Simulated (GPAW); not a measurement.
## CuCl (R3m): G0W0 on several meshes in GPAW

Wanted: mesh dependence and cost of G0W0 for CuCl (R3m).

Calculated with GPAW 26.7.0; LDA and many-body steps on it, plane waves.

### 1. Set-up

It takes space group R3m (No. 160, trigonal). The conventional cell has a = 3.834 Å, b = 3.834 Å, c = 9.206 Å, α = 90.00°, β = 90.00°, γ = 120.00°. Cu has 4 Cl at 2.32 to 2.38 Å nearest. Cl has 4 Cu at 2.32 to 2.38 Å nearest. Farther neighbours and most contacts between anions are not listed.

Coordinates:

```cif
data_structure
_symmetry_space_group_name_H-M 'P 1'
_symmetry_Int_Tables_number 1
_cell_length_a 3.7837
_cell_length_b 3.7837
_cell_length_c 3.7837
_cell_angle_alpha 60.886
_cell_angle_beta 60.886
_cell_angle_gamma 60.886
_cell_volume 39.07
loop_
_atom_site_label
_atom_site_type_symbol
_atom_site_fract_x
_atom_site_fract_y
_atom_site_fract_z
_atom_site_occupancy
Cu1 Cu 0.98729 0.98729 0.98729 1
Cl2 Cl 0.24571 0.24571 0.24571 1
```

The cell and positions are those that the Materials Project relaxed with its own functionals (PBE, PBE+U or r2SCAN), kept fixed. This is not the form that CuCl usually takes at ambient conditions.

### 2. Empty states on the mesh, 4×4×4 mesh, 260 bands

This step: GPAW 26.7.0; DFT, LDA, plane waves, PAW.

The sums over transitions need many empty states on a uniform mesh; this step solves for them.

The input, run.py:

```python
import json
import numpy as np
from gpaw.mpi import world
from gpaw import GPAW

calc = GPAW('gs.gpw').fixed_density(kpts={'size': (4, 4, 4), 'gamma': True},
    parallel={'domain': 1, 'band': 1},
    txt='nscf.txt')
calc.diagonalize_full_hamiltonian(nbands=260)
calc.write('full.gpw', mode='all')
res = {}
kpts = calc.get_ibz_k_points()
res['kpts'] = kpts
res['eigenvalues'] = [calc.get_eigenvalues(kpt=k) for k in range(len(kpts))]
res['n_electrons'] = calc.get_number_of_electrons()

if world.rank == 0:
    with open('result.json', 'w') as f:
        json.dump(res, f, default=lambda x: x.tolist())
```

On the command line:

```console
> mpirun -n 4 gpaw python run.py
```

Numbers of over 12 decimals in the logs are rounded to 6 here.

Log:

```text
Diagonalizing LCAO Hamiltonian
Converting LCAO to pw mode
convergence criteria:
- Maximum integral of absolute [eigenst]ate change: 4e-08 eV^2 / valence electron
maximum number of iterations: 100

SCF iterations
|iter     |     time |      energy | eigst |  dens |
|iter:   1|  |             | +1.32 |       |
|iter:   2|  |             | -0.01 |       |
|iter:   3|  |             | -1.01 |       |
[...]
|iter:  10|  |             | -6.69 |       |
|iter:  11|  |             | -7.34 |       |
|iter:  12|  |             | -7.94c|       |
SCF steps: 12
  __  _  _
 | _ |_)|_||  |
 |__||  | ||/\| - 26.7.0

Input parameters:
  mode=PW(ecut=600.0),
  convergence={'density': 1e-06, 'bands': -3},
  gpts=array([24, 24, 24]),
  kpts=MonkhorstPack(size=(4, 4, 4), gamma=True),
  maxiter=100,
  nbands=16,
  occupations=Occupations(name='fermi-dirac', width=0.001, fixmagmom=False),
  parallel={'domain': 1, 'band': 1},
  xc=XC(name='LDA')
Matrix size: 1315x1315
# Writing to full.gpw (mode='all')
  [... matrices ...]

timing:  # [seconds]
  Total: 8.449  # ━━━━━━━━━━━━━━━━━━━━━━━━━━━━━━━━━━━━━━━━━━━━━━━━━━━━━━━━━━━
```

Run time: 12 s. Hardware: 4 MPI ranks of Arm Neoverse V2, shared host; peak memory 1.3 GiB; 47 s of CPU time.

This step gave:

```
gap                                                           : 0.4114 eV
k of the valence top                                          : 0, 0, 0
k of the conduction bottom                                    : 0, 0, 0
least direct gap                                              : 0.4114 eV
k points computed                                             : 13
lowest point of the top converged band, above the valence top : 184.9936 eV
```

On this mesh the gap is 0.411 eV.

### 3. 4×4×4

Now the one-shot GW correction: screening in the RPA, then the self-energy of the levels asked for.

This step: G0W0 on LDA, plane waves, PAW.

The input, run.py:

```python
import json
import numpy as np
from gpaw.mpi import world
from gpaw.response.g0w0 import G0W0

gw = G0W0('full.gpw',
    filename='gw',
    kpts=[0],
    bands=(7, 11),
    ecut=60,
    nbands=41,
    integrate_gamma='WS',
    ppa=True)
gw.calculate()
res = {mode: {k: v for k, v in r.items() if k != 'sigma_eskwn'}
       for mode, r in gw.all_results.items()}

if world.rank == 0:
    with open('result.json', 'w') as f:
        json.dump(res, f, default=lambda x: x.tolist())
```

On the command line:

```console
> mpirun -n 4 gpaw python run.py
```

Log:

```text
Using integrator: PointIntegrator
FrequencyGridDescriptor(from 0.000+0.000j to 0.000+27.211j eV, 2 points)
Nonperiodic BCs:  [False False False]
Using integrator: PointIntegrator
FrequencyGridDescriptor(from 0.000+0.000j to 0.000+27.211j eV, 2 points)
Nonperiodic BCs:  [False False False]
  ___  _ _ _
 |   || | | |
 | | || | | |
 |__ ||_____|
 |___|

BZ k-points: Symmetries present (total): 6

  [... matrices ...]
64 k-points: 4 x 4 x 4 Monkhorst-Pack grid + [1/8,1/8,1/8]
13 k-points in the irreducible part of the Brillouin zone
       k-points in crystal coordinates                weights
   0:     0.00000000    0.00000000    0.00000000          1/64
   1:     0.25000000    0.00000000   -0.25000000          6/64
   2:     0.25000000    0.00000000    0.00000000          6/64
   3:     0.25000000    0.25000000   -0.25000000          6/64
   4:     0.25000000    0.25000000    0.00000000          6/64
   5:     0.25000000    0.25000000    0.25000000          2/64
   6:     0.50000000    0.00000000    0.00000000          3/64
   7:     0.50000000    0.25000000   -0.25000000          6/64
   8:     0.50000000    0.25000000    0.00000000         12/64
   9:     0.50000000    0.25000000    0.25000000          6/64
          ...
  12:     0.50000000    0.50000000    0.50000000          1/64

Distributing spins, k-points and bands (1 x 1 x 4) over 4 processes
Number of blocks: 1

Quasi particle states:
k-points (IBZ indices): [0]
Band range: (7, 11)
  [... matrices ...]
Computational parameters:
Plane wave cut-off: 60 eV
Number of bands: 41
Coulomb cutoff: None
Broadening: 0.1 eV

fxc modes: GW
Kernel: RPA
Using Godby-Needs plasmon-pole approximation:
  Fitting energy: i*E0, E0 = 1.000 Hartree
Summing all q:

Calculating screened Coulomb potential
No Coulomb truncation
FrequencyGridDescriptor(from 0.000+0.000j to 0.000+27.211j eV, 2 points)
Removing empty qpoint cache files...

Calculating chi0 body with:
    Ground state adapter containing:
    Number of spins: 1
    Number of kpoints: 64
    Number of irreducible kpoints: 13
    Number of completely occupied states: 9
    Number of partially occupied states: 9
    Occupied states memory: 1.8984375 M / cpu

    Linear response parametrization:
    q_c: [0.0, 0.0, 0.0]
    Number of frequency points: 2
    Planewave cutoff: 60.0
    Number of bands: 41
    Number of planewaves: 51
    Broadening (eta): 1e-06
    comm.size: 4
    kncomm.size: 4
    blockcomm.size: 1

    Memory estimate of potentially large arrays:
        chi0_wGG: 0.079376 M / cpu
Integrating chi0 body.

Symmetries of q_c:
    Direct symmetries (Uq -> q): 6
    Indirect symmetries (TUq -> q): 6
In total 12 allowed symmetries.

  [... matrices ...]
13 groups of equivalent kpoints. 79.6875% reduction.

Integral kind: response function
Integrating chi0 head and wings.

Symmetries of q_c:
    Direct symmetries (Uq -> q): 6
    Indirect symmetries (TUq -> q): 6
In total 12 allowed symmetries.

  [... matrices ...]
13 groups of equivalent kpoints. 79.6875% reduction.

Integral kind: response function wings

Calculating chi0 body with:
    Ground state adapter containing:
    Number of spins: 1
    Number of kpoints: 64
    Number of irreducible kpoints: 13
    Number of completely occupied states: 9
    Number of partially occupied states: 9
    Occupied states memory: 1.8984375 M / cpu

    Linear response parametrization:
[... the further q-points ...]

Results:
f:      Occupation numbers
eps:     KS-eigenvalues [eV]
vxc:     KS vxc [eV]
exx:     Exact exchange [eV]
sigma:   Self-energies [eV]
dsigma:  Self-energy derivatives
Z:       Renormalization factors
qp:      QP-energies [eV]

k-point 0 (0): (0.000, 0.000, 0.000)                GW
band       f     eps     vxc     exx   sigma  dsigma       Z      qp
                                                                   GW
   7   1.000   4.056 -34.290 -41.705   6.414  -0.354   0.738   3.317
   8   1.000   4.056 -34.290 -41.705   6.414  -0.354   0.738   3.317
   9   0.000   4.468 -13.107  -8.430  -3.608  -0.237   0.809   5.332
  10   0.000  10.532 -12.266  -6.567  -4.158  -0.245   0.804  11.770
```

It took 12 s on 4 MPI ranks; peak memory 1 GiB.

This step gave:

* G0W0 gap on the points computed: 2.015 eV
* least direct G0W0 gap on the computed points: 2.015 eV
* Z at the valence top: 0.7383
* Z at the conduction bottom: 0.8086
* starting gap on the mesh: 0.4114 eV
* k of the valence top: 0, 0, 0
* k of the conduction bottom: 0, 0, 0

The gap on the mesh goes from 0.41 eV to 2.02 eV, a correction of +1.60 eV.

### 4. Empty states on the mesh, 6×6×6 mesh, 51 bands

This step: DFT, LDA, plane waves, PAW.

The input, run.py:

```python
import json
import numpy as np
from gpaw.mpi import world
from gpaw import GPAW

calc = GPAW('gs.gpw').fixed_density(kpts={'size': (6, 6, 6), 'gamma': True},
    nbands=59,
    convergence={'bands': 51},
    txt='nscf.txt')
calc.write('full.gpw', mode='all')
res = {}
kpts = calc.get_ibz_k_points()
res['kpts'] = kpts
res['eigenvalues'] = [calc.get_eigenvalues(kpt=k) for k in range(len(kpts))]
res['n_electrons'] = calc.get_number_of_electrons()

if world.rank == 0:
    with open('result.json', 'w') as f:
        json.dump(res, f, default=lambda x: x.tolist())
```

On the command line:

```console
> mpirun -n 4 gpaw python run.py
```

Log:

```text
Diagonalizing LCAO Hamiltonian
Converting LCAO to pw mode
convergence criteria:
- Maximum integral of absolute [eigenst]ate change: 4e-08 eV^2 / valence electron
maximum number of iterations: 100

SCF iterations
|iter     |     time |      energy | eigst |  dens |
|iter:   1|  |             | +4.09 |       |
|iter:   2|  |             | +2.72 |       |
|iter:   3|  |             | +1.56 |       |
[...]
|iter:  10|  |             | -6.74 |       |
|iter:  11|  |             | -7.30 |       |
|iter:  12|  |             | -7.84c|       |
SCF steps: 12
  __  _  _
 | _ |_)|_||  |
 |__||  | ||/\| - 26.7.0

Input parameters:
  mode=PW(ecut=600.0),
  convergence={'bands': 51},
  gpts=array([24, 24, 24]),
  kpts=MonkhorstPack(size=(6, 6, 6), gamma=True),
  maxiter=100,
  nbands=59,
  occupations=Occupations(name='fermi-dirac', width=0.001, fixmagmom=False),
  parallel={},
  xc=XC(name='LDA')
# Writing to full.gpw (mode='all')
  [... matrices ...]

timing:  # [seconds]
  Total: 0.030  # ━━━━━━━━━━━━━━━━━━━━━━━━━━━━━━━━━━━━━━━━━━━━━━━━━━━━━━━━━━━
```

Wall time 14 s (4 MPI ranks); peak memory 0.74 GiB.

Numbers from this step:

```yaml
gap: 0.4114 eV
k_of_the_valence_top: 0, 0, 0
k_of_the_conduction_bottom: 0, 0, 0
least_direct_gap: 0.4114 eV
k_points_computed: 32
lowest_point_of_the_top_converged_band_above_the_valence_top: 50.0778 eV
```

On this mesh the gap is 0.411 eV.

### 5. 6×6×6

This step: G0W0 on LDA, plane waves, PAW.

The input, run.py:

```python
import json
import numpy as np
from gpaw.mpi import world
from gpaw.response.g0w0 import G0W0

gw = G0W0('full.gpw',
    filename='gw',
    kpts=[0],
    bands=(7, 11),
    ecut=60,
    nbands=41,
    integrate_gamma='WS',
    ppa=True)
gw.calculate()
res = {mode: {k: v for k, v in r.items() if k != 'sigma_eskwn'}
       for mode, r in gw.all_results.items()}

if world.rank == 0:
    with open('result.json', 'w') as f:
        json.dump(res, f, default=lambda x: x.tolist())
```

On the command line:

```console
> mpirun -n 4 gpaw python run.py
```

Log:

```text
Using integrator: PointIntegrator
FrequencyGridDescriptor(from 0.000+0.000j to 0.000+27.211j eV, 2 points)
Nonperiodic BCs:  [False False False]
Using integrator: PointIntegrator
FrequencyGridDescriptor(from 0.000+0.000j to 0.000+27.211j eV, 2 points)
Nonperiodic BCs:  [False False False]
  ___  _ _ _
 |   || | | |
 | | || | | |
 |__ ||_____|
 |___|

BZ k-points: Symmetries present (total): 6

  [... matrices ...]
216 k-points: 6 x 6 x 6 Monkhorst-Pack grid + [1/12,1/12,1/12]
32 k-points in the irreducible part of the Brillouin zone
       k-points in crystal coordinates                weights
   0:     0.00000000    0.00000000    0.00000000          1/216
   1:     0.16666667    0.00000000   -0.16666667          6/216
   2:     0.16666667    0.00000000    0.00000000          6/216
[...]
9:     0.33333333    0.00000000    0.00000000          6/216
          ...
  31:     0.50000000    0.50000000    0.50000000          1/216

Distributing spins, k-points and bands (1 x 1 x 4) over 4 processes
Number of blocks: 1

Quasi particle states:
k-points (IBZ indices): [0]
Band range: (7, 11)
  [... matrices ...]
Computational parameters:
Plane wave cut-off: 60 eV
Number of bands: 41
Coulomb cutoff: None
Broadening: 0.1 eV

fxc modes: GW
Kernel: RPA
Using Godby-Needs plasmon-pole approximation:
  Fitting energy: i*E0, E0 = 1.000 Hartree
Summing all q:

Calculating screened Coulomb potential
No Coulomb truncation
FrequencyGridDescriptor(from 0.000+0.000j to 0.000+27.211j eV, 2 points)
Removing empty qpoint cache files...

Calculating chi0 body with:
    Ground state adapter containing:
    Number of spins: 1
    Number of kpoints: 216
    Number of irreducible kpoints: 32
    Number of completely occupied states: 9
    Number of partially occupied states: 9
    Occupied states memory: 1.8984375 M / cpu

    Linear response parametrization:
    q_c: [1.3877787807814457e-17, 1.3877787807814457e-17, 1.3877787807814457e-17]
    Number of frequency points: 2
    Planewave cutoff: 60.0
    Number of bands: 41
    Number of planewaves: 51
    Broadening (eta): 1e-06
    comm.size: 4
    kncomm.size: 4
    blockcomm.size: 1

    Memory estimate of potentially large arrays:
        chi0_wGG: 0.079376 M / cpu
Integrating chi0 body.

Symmetries of q_c:
    Direct symmetries (Uq -> q): 6
    Indirect symmetries (TUq -> q): 6
In total 12 allowed symmetries.

  [... matrices ...]
32 groups of equivalent kpoints. 85.185185% reduction.

Integral kind: response function
Integrating chi0 head and wings.

Symmetries of q_c:
    Direct symmetries (Uq -> q): 6
    Indirect symmetries (TUq -> q): 6
In total 12 allowed symmetries.

  [... matrices ...]
32 groups of equivalent kpoints. 85.185185% reduction.

Integral kind: response function wings

Calculating chi0 body with:
    Ground state adapter containing:
    Number of spins: 1
    Number of kpoints: 216
    Number of irreducible kpoints: 32
    Number of completely occupied states: 9
    Number of partially occupied states: 9
[... the further q-points ...]

Results:
f:      Occupation numbers
eps:     KS-eigenvalues [eV]
vxc:     KS vxc [eV]
exx:     Exact exchange [eV]
sigma:   Self-energies [eV]
dsigma:  Self-energy derivatives
Z:       Renormalization factors
qp:      QP-energies [eV]

k-point 0 (0): (0.000, 0.000, 0.000)                GW
band       f     eps     vxc     exx   sigma  dsigma       Z      qp
                                                                   GW
   7   1.000   4.056 -34.290 -41.627   6.266  -0.345   0.743   3.260
   8   1.000   4.056 -34.290 -41.627   6.266  -0.345   0.743   3.260
   9   0.000   4.468 -13.107  -8.608  -3.382  -0.227   0.815   5.378
  10   0.000  10.532 -12.266  -6.578  -4.062  -0.235   0.810  11.848
```

Run time: 70 s. Hardware: 4 MPI ranks; peak memory 1 GiB.

This step gave:

| Quantity | Value |
| --- | --- |
| G0W0 gap on the points computed | 2.118 eV |
| least direct G0W0 gap on the computed points | 2.118 eV |
| Z at the valence top | 0.7434 |
| Z at the conduction bottom | 0.8153 |
| starting gap on the mesh | 0.4114 eV |
| k of the valence top | 0, 0, 0 |
| k of the conduction bottom | 0, 0, 0 |

Against G0W0 in GPAW (4×4×4 mesh, 41 bands, screening to 60 eV, Godby-Needs plasmon pole), the gap moves by +0.103 eV.

### 6. Side by side

Times are wall times on 4 MPI ranks of Arm Neoverse V2, shared host, good to a factor of about two.

```tsv
run	mesh	bands	screening cutoff (eV)	DFT gap (eV)	gap on the mesh (eV)	direct (eV)	time
4×4×4	4×4×4	41	60	0.411	2.015	2.015	12 s
6×6×6	6×6×6	41	60	0.411	2.118	2.118	70 s
```

### 7. Summary of results

* 4×4×4: 2.015 eV
* 6×6×6: 2.118 eV
* known limits: not at the basis limit; d shell near the gap, gap tends to lie low; coarse k mesh

6×6×6: +0.103 eV against 4×4×4. Bands and cutoff are finite, so the gap is not at the basis limit. The miss can reach some tenths of an eV and take either sign; the mesh is an error of its own. These stock PAW sets were not made for GW. In the G0W0 runs levels were corrected at 1 k point alone, so a gap called «on the mesh» is the least over those, and an edge elsewhere would be missed. The 4×4×4 mesh is coarse for this cell, which bears on the long-range parts of exchange and screening. A d shell, filled or nearly so, lies near the gap. One-shot GW converges very slowly in bands there, not always from below, and on a semilocal start the gap tends to come out low; starts rich in exact exchange can overshoot instead.

[Paths, hosts, dates, memory and timing lines, banners, echoed tables and standing remarks are left out of the program output.]

[Logs are printed without paths, hosts, clocks, repeated set-up lines and the standing remarks that a program may print on its own settings, such as how far it seeks lower states.]

[Runs of the session that timed out or met a known fault of the program may be left out.]

[Hosts, paths, dates, database ids (printed as entryN), source tags and the programs' standing remarks are cut or masked in the printed files.]
